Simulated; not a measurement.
# The interstitial F_i (void) in ZnO (P6_3mc) at charge 0, part 2 of 2

Aim: the structure, spin and electronic states of F_i (void) in ZnO (P6_3mc) with charge 0. The model is a cell of 72 host atoms with 1 F put in.

Plane-wave PAW DFT, r2SCAN; relaxation and single points of a defect supercell.

So far: The structure; Relaxation, r2SCAN.

## (3) Single point on the relaxed structure

Level of this step: plane-wave PAW DFT, r2SCAN; single point of a neutral defect supercell on the structure relaxed with r2SCAN; PAW set soft_1.

Defect states can disperse in a cell of this size, so the energy is taken again at a 2×2×2 shifted mesh, on the relaxed structure. This run also reports how far each state near the gap is spread, and the spin density at the nuclei.

The sampling is now a 2×2×2 shifted mesh.

Contents of q0_M1.point/input.yaml:

```yaml
crystal:
  checkpoint: "../q0_M1.relax.run"
  host: checkpoint
basis:
  ecutwfc: 500
  xc_grid: 2
hamiltonian:
  xc: r2scan
  pseudopotentials: { kind: paw, paw: { folder: soft_1 } }
kpoints:
  mp_grid: { grid: [2, 2, 2], shift: [0.5, 0.5, 0.5] }
magnetization:
  spin_polarized: true
  initial_magnetization: 1
  spin_locking: { lock_magnetization: hard }
scf:
  occupations: { method: fermi_dirac, width: 0.01 }
  max_iter: 60
output:
  forces: true
  eigenvalues: true
  charged_corrections:
    epsilon: [5.3, 5.3, 5.34]
    static_epsilon: [10.07, 10.07, 10.93]
    defect_position: [0.666667, 0.666667, 0.095078]
  eigenstates: { localisation: true }
  populations: true
  efg: {}
  band_densities: [{ bands: [v1, v1] }, { bands: [c1, c1] }]
  write_density: true
  write_potential: true
  volumetric_format: npy
  elf: true
checkpoint:
  read: "../q0_M1.relax.run"
  write: "../q0_M1.point.run"
  compress: false
  write_wavefunctions: false
  write_every: 100000
```

Launch:

```bash
$ dft run input.yaml --threads 4 --pin off --max-ram 15073MiB --backend cpu --events-out ev --progress --plain --runs-dir out
```

Numbers of over 12 decimals in the logs are rounded to 6 here.

The program printed:

```text
[...]
crystal.checkpoint: the structure is that of <dir>, a `relax` run, at its step 6: its result, under r2scan at a charge of 0 e; 73 atoms read, 0 with a starting moment; crystal.structure_sha256 for this input is
[...]
Crystal: 73 atoms, lattice volume = 850.248 Å³
Basis set: ecut = 500 eV, 21561 PW (Γ), exchange–correlation on 144×144×160 points (8 copies of the dense FFT grid, shifted against one another)
Bands: 401, of which v1, the nominal top of the filled ones, is band 328 counted from 1 (327 counted from 0)
Symmetry: 1 space group operations
[...]
k-points: 4 of 8 (time reversal used)
[...]
Stability of the state it starts from, as read at its close in the collinear treatment: not read, because the mixer in use, unlike msr1, does not test its closes by its own steps (another_mixer); its run was given moments
Starting moments: Σ|m| = 1 μB on 73 of 73 sites; this step starts from the density that it was given
[...]
SCF iter   1: F=—  HF=-141024.286162 eV  |F-HF|=—  |Δ(HF+E_count)|=         —  Δρ=2.07e-3 (↑6.07e-4 ↓2.07e-3)  dr2=2.50e-2  dr2_τ=3.59e-4  dr2_m=1.03e-2  M=1.000 μB ∫|m|=1.215 μB  β_m=1.20  ethr=3.69e-6  ⟨swp⟩=4.5  Hψ=21409  notcnv=0
[...]
spin=Collinear: Kerker preconditioning applied to the charge; magnetization (m = ρ↑ − ρ↓) channel mixes plain (no charge-response kernel on spin).
SCF iter   2: F=—  HF=-141024.289314 eV  |F-HF|=—  |Δ(HF+E_count)|=   3.15e-3  Δρ=7.42e-4 (↑6.99e-4 ↓7.42e-4)  dr2=1.40e-2  dr2_τ=5.75e-5  dr2_m=7.89e-5  M=1.000 μB ∫|m|=1.218 μB  β_m=1.20  ethr=3.69e-6  ⟨swp⟩=2.0  Hψ=6412  notcnv=0  κ⁻¹=1.0e0(r=1)
[...]
SCF iter  12: F=-141024.293823 eV  HF=-141024.293823 eV  |F-HF|=6.34e-9  |Δ(HF+E_count)|=   2.73e-8  Δρ=1.14e-6 (↑1.14e-6 ↓1.07e-6)  dr2=2.72e-8  dr2_τ=1.13e-10  dr2_m=1.29e-10  M=1.000 μB ∫|m|=1.217 μB  ethr=1.23e-11  ⟨swp⟩=7.1  Hψ=18425  notcnv=0
SCF 1 converged in 12 iterations: F = -141024.293823 eV  dr2 = 2.72e-8
[...]
this state was not tested for a lower state beside it, because the mixer in use, unlike msr1, does not test its closes by its own steps (another_mixer; see scf.mixing.algorithm and scf.lower_state_search)
SCF converged after 12 iterations
Magnetization: 1.0000 μB (328.0000 up, 327.0000 down)
Absolute magnetization: 1.2232 μB (∫|ρ↑−ρ↓|, with the PAW one-centre terms)
[...]
Per-site moments (μB) at R_I (Å): [(0.00757676, 0.809371), (0.00668468, 0.812619), (0.014459, 0.811779), [... 70 left out ...]
Free energy (F): -141024.293823 eV
[...]
Internal energy: -141024.288133 eV  (E = F + TS)
E sigma→0 (E₀):  -141024.290978 eV
Entropy (-TS):   -0.005691 eV (-0.078 meV/atom)
Fermi energy:    6.862552 (↑ 7.978378, ↓ 6.841679) eV
[...]
--- Forces (eV/Å), atoms counted from 1 ---
  atom   1  Zn     0.01054599    -0.00694063    -0.00237724
  atom   2  Zn    -0.02228586     0.01039468    -0.00886542
  [... 30 atoms left out ...]
  atom  33  Zn     0.01911779     0.02745932    -0.02272249
  atom  34  Zn    -0.01368552     0.01385107    -0.03945259
  [... 1 atom left out ...]
  atom  36  O      0.00110898    -0.01093912     0.01958369
  [... 4 atoms left out ...]
  atom  41  Zn    -0.01888569     0.01269775     0.00221374
  [... 16 atoms left out ...]
  atom  58  Zn     0.00614084     0.01255400     0.05041751
  [... 1 atom left out ...]
  atom  60  O      0.00310125    -0.01981207     0.03766304
  [... 4 atoms left out ...]
  atom  65  Zn    -0.01953377    -0.01834564    -0.02206001
  atom  66  Zn    -0.02190844    -0.01981230    -0.01218843
  [... 1 atom left out ...]
  atom  68  O      0.00966105    -0.00884064     0.01230529
  [... 4 atoms left out ...]
  atom  73  F      0.00675518     0.03040345     0.02692798
  max |Σ_I F_I| component: 4.77e-3 eV/Å
--- PAW observables at the nuclei: V_zz in 10²¹ V/m², potentials from the cell's mean, atoms counted from 1 ---
  [... 64 lines on atoms farther from the defect left out ...]
  atom  33  Zn V_zz =    -2.926170   η = 0.2326   by run symmetry: allowed
            electrostatic potential = -3945.806560 V   contact ρ = 169864.971116 e/Å³   contact ρ_s (e/Å³): all electrons -0.189469, valence -0.177600
  atom  34  Zn V_zz =    -4.337236   η = 0.2054   by run symmetry: allowed
[...]
atom  36  O  V_zz =    -2.071610   η = 0.2972   by run symmetry: allowed
[...]
atom  41  Zn V_zz =    -3.075343   η = 0.2434   by run symmetry: allowed
[...]
atom  58  Zn V_zz =    -4.250129   η = 0.3490   by run symmetry: allowed
[...]
atom  60  O  V_zz =    -2.125660   η = 0.4715   by run symmetry: allowed
[...]
atom  65  Zn V_zz =    -2.926844   η = 0.2362   by run symmetry: allowed
[...]
atom  66  Zn V_zz =    -4.139895   η = 0.2464   by run symmetry: allowed
[...]
atom  68  O  V_zz =    -2.042961   η = 0.3056   by run symmetry: allowed
[...]
atom  73  F  V_zz =    -2.304738   η = 0.1251   by run symmetry: allowed
[...]
--- Band table (eV; the first three rows and the last of 8) ---
[...]
[... further k-points left out ...]
--- Löwdin populations: 73 sites ---
  site symbol       q [e]    m [muB]
     0     Zn     10.5121     0.0036
     1     Zn     10.5122     0.0032
  [... 30 atoms left out ...]
    32     Zn     10.5136     0.0045
    33     Zn     10.5057     0.0034
  [... 1 atom left out ...]
    35      O      7.2892     0.0399
  [... 4 atoms left out ...]
    40     Zn     10.5135     0.0046
  [... 16 atoms left out ...]
    57     Zn     10.5053     0.0037
  [... 1 atom left out ...]
    59      O      7.2873     0.0429
  [... 4 atoms left out ...]
    64     Zn     10.5134     0.0045
    65     Zn     10.5061     0.0033
  [... 1 atom left out ...]
    67      O      7.2891     0.0397
  [... 4 atoms left out ...]
    72      F      7.7423     0.0036
  spilling = 0.009025 (of n_electrons = 655.000000)
--- Band densities, each state counted as filled ---
  window                                       electrons  max residual (eV)  cut levels
  bands: [v1, v1]                    1.000000 + 1.000000             6.1e-5           0
  bands: [c1, c1]                    1.000000 + 1.000000             1.5e-4           0
```

Elapsed: 8 min, on 4 threads of Arm Neoverse V2, shared host; peak memory 8.4 GiB; 31 min of CPU time.

Reading the cycles: dr2 is the Hartree energy of the density residual (eV), the measure of convergence; HF is the Harris–Foulkes estimate of the energy, which meets the free energy F at convergence.

Under r2SCAN at a 2×2×2 shifted mesh the largest force component on this structure is 0.05 eV/Å.

From eigenstates.tsv, first k-point; energies on the run's zero. The participation number counts the atoms that a state is spread over, of 73; bands count from 0.

```csv
spin,band,energy (eV),occupation,participation,largest share on,share
down,322,6.585,1.00,52.8,O68,0.05
down,323,6.627,1.00,46.4,O36,0.05
down,324,6.652,1.00,45.3,O71,0.06
down,325,6.731,1.00,32.0,F73,0.08
down,326,6.748,1.00,53.6,O47,0.04
down,327,6.831,0.75,54.6,O47,0.05
down,328,9.687,0.00,71.2,O3,0.02
down,329,10.540,0.00,58.9,O27,0.02
down,330,10.609,0.00,59.2,Zn38,0.03
down,331,10.854,0.00,69.3,O3,0.02
down,332,11.454,0.00,56.5,O23,0.03
up,322,6.548,1.00,54.8,O68,0.04
up,323,6.579,1.00,48.0,O36,0.05
up,324,6.602,1.00,47.6,O71,0.05
up,325,6.683,1.00,32.0,F73,0.08
up,326,6.708,1.00,55.4,O47,0.04
up,327,6.786,1.00,57.6,O47,0.04
up,328,9.666,0.00,71.2,O3,0.02
up,329,10.520,0.00,58.9,O27,0.02
up,330,10.589,0.00,59.2,Zn38,0.03
up,331,10.835,0.00,69.4,O3,0.02
up,332,11.436,0.00,56.5,O23,0.03
```

Löwdin populations of the atoms near the centre, and their excess over far atoms of the same element, which can also hold differences between inequivalent host sites (the log counts sites from 0):

```csv
atom,distance from the centre (Å),electrons,excess
F73,0.17,7.742,-
Zn34,2.09,10.506,-0.007
Zn66,2.09,10.506,-0.007
Zn58,2.10,10.505,-0.008
O60,2.28,7.287,-0.021
O68,2.29,7.289,-0.019
O36,2.29,7.289,-0.019
Zn41,2.40,10.513,0.001
```

The atoms' spheres hold 1.04 of the 1 μB, none over 0.04 μB.

Isotropic hyperfine couplings from the contact spin densities (Fermi contact term with core polarisation, no dipolar part), the largest:

```csv
atom,isotope,distance from the centre (Å),contact spin density (e/Å³),A (MHz)
F73,19F,0.17,-0.0213,-13.3
Zn41,67Zn,2.40,-0.197,-8.2
Zn57,67Zn,4.16,-0.197,-8.2
Zn9,67Zn,4.17,-0.195,-8.1
Zn49,67Zn,4.16,-0.194,-8.1
Zn33,67Zn,2.41,-0.189,-7.9
Zn65,67Zn,2.41,-0.189,-7.9
Zn26,67Zn,3.88,-0.176,-7.3
Zn18,67Zn,3.87,-0.175,-7.3
Zn42,67Zn,3.87,-0.168,-7.0
```

Spin density in the ac plane at fractional y = 0.667, through the centre, with atoms of F within 0.45 Å of it.

Ten even steps from '0' (-0.54 × 1e-3 e/Å³) to '9' (6.29 × 1e-3 e/Å³), each cell a mean:
```
000000000000000000000000000
000111000000121100000121100
000111000000111000000111000
000000000000000000000000000
000000000000000000000000000
000000000000000000000000000
000000000000000000000000000
000111000000111000000111000
000000000000011000000011000
000000000000000000000000000
000000000000000000000000000
000000000000000000000000000
000000000000000000000000000
000111000000111000000111000
000011000000010000000010000
000000000000000000000000000
000000000000000000000000000
000000000000000000000000000
000000000000100000000000000
000111100000111000000111100
000011000000010001210000000
000000000000000015941000000
000000000000000016721000000
000000000000000001110000000
```
Columns run along a (9.7 Å), rows up along c (10.4 Å). Atoms in or near the plane, at fractional coordinates: F at (0.67, 0.08).

ELF in the ac plane at fractional y = 0.667, through the centre, with atoms of F within 0.45 Å of it. It is the smooth field of the valence electrons, not physical close to the nuclei.

Ten even steps from '0' (0.01) to '9' (0.78), each cell a mean:
```
001233210001222101210122210
002455310002454200001345310
001344200002454200001344310
000111000000111100000111100
000111100000111000000111000
001111110001111100001111100
002333210001232210001232210
002455310002454310002454310
001344200001344200001344200
000111000000111000000111100
000111100000111000000111000
001111110001111110001111110
001233210001233210001233210
002455310002455310002455310
001354200001344200001344200
000111000000111000000111000
000111100000111100000111100
001111100001111100001111110
001232210002222100001122210
002454310002332103320134310
001344200001221159983023200
000111000000000399897101000
000111100000110289896101000
001111110001111048962011100
```
Columns run along a (9.7 Å), rows up along c (10.4 Å). Atoms in or near the plane, at fractional coordinates: F at (0.67, 0.08).

Valence density in the ac plane at fractional y = 0.667, through the centre, with atoms of F within 0.45 Å of it. It is the smooth field of the valence electrons, not physical close to the nuclei.

Ten steps, logarithmic in the rise over the least value, from '0' (0.02 × 1e0 e/Å³) to '9' (9.87 × 1e0 e/Å³), each cell a mean:
```
002343210002333211111233210
001333210001333210001233210
001222100001222100000122100
000111100000111100000111100
001122100001122100000122100
001233210001233210001233210
002343210002343210001343210
001333210001333210001333210
001222100001222100001222100
000111100000111100000111100
001222100001122100001122100
001233210001233210001233210
002343210002343210002343210
001333210001333210001333210
001222100001222100001222100
000111100000111100000111100
001122100001122100001122100
001233210001233210001233210
002343210002343210011343210
001333210001233212221233210
001222100001121246652122100
000111100000111269984211000
001122100001122358974222100
001233210001233235543233210
```
Columns run along a (9.7 Å), rows up along c (10.4 Å). Atoms in or near the plane, at fractional coordinates: F at (0.67, 0.08).

From the caveats of place-levels on the r2SCAN run of this state at a 2×2×2 shifted mesh, each cut to its opening words:

- charge 0 (1 μB): its displacements don't fall off away from the defect: farther atoms stand 0.037 Å off the host's places
- charge 0 (1 μB): its moments are held at its close (magnetization.spin_locking), by a field of 0.021 eV a Bohr magneton, and its energy and levels are of the state that this [...]
- charge 0 (1 μB): flagged: stability check not made

## (4) Results

- charge: 0
- total moment: 1.00 μB, locked in the input
- energy gained in the first finished relaxation of this state as set up: 2.49 eV, from the start as set up
- largest displacement from the places given at the start: 0.18 Å
- neighbours of F73: Zn 2.01, Zn 2.02, Zn 2.02, O 2.37, O 2.37, O 2.38 Å
- states at the filling edge: filled in part

What this shows: At charge 0 the cell relaxes by 2.49 eV from its start (a figure that depends in part on that start) in its first finished relaxation; after the last one (r2SCAN) atoms stand up to 0.18 Å from the places given at the start. place-levels (r2SCAN) holds charge 0 at 1 μB, and puts (0/−1) at 0.10 eV above the valence top, with a gap of 1.23 eV. The energy fell by 2.492 eV from the randomly displaced start; against the sites as typed, O36 ends farthest off, by 0.18 Å, once the mean shift is taken out. Under r2SCAN at a 2×2×2 shifted mesh, some levels at the filling edge are filled in part, under a smearing of 0.01 eV. Under r2SCAN the spin or a carrier reads as spread out; as far as it is, those hyperfine couplings shrink as the cell grows and aren't those of a centre alone. Keep in mind: r2SCAN makes the gap too small and tends to spread out bound carriers.

[Logs are printed without paths, hosts, clocks, repeated set-up lines and the standing remarks that a program may print on its own settings, such as how far it seeks lower states.]

[Hosts, paths, dates, database ids (printed as entryN), source tags and the programs' standing remarks are cut or masked in the printed files.]

[A defect's name tells the site on which it was built; relaxed atoms can leave that site.]

[For some hosts the program warned that the k-mesh of the response run may be too coarse for force constants and the static dielectric constant; such warnings are not shown here.]
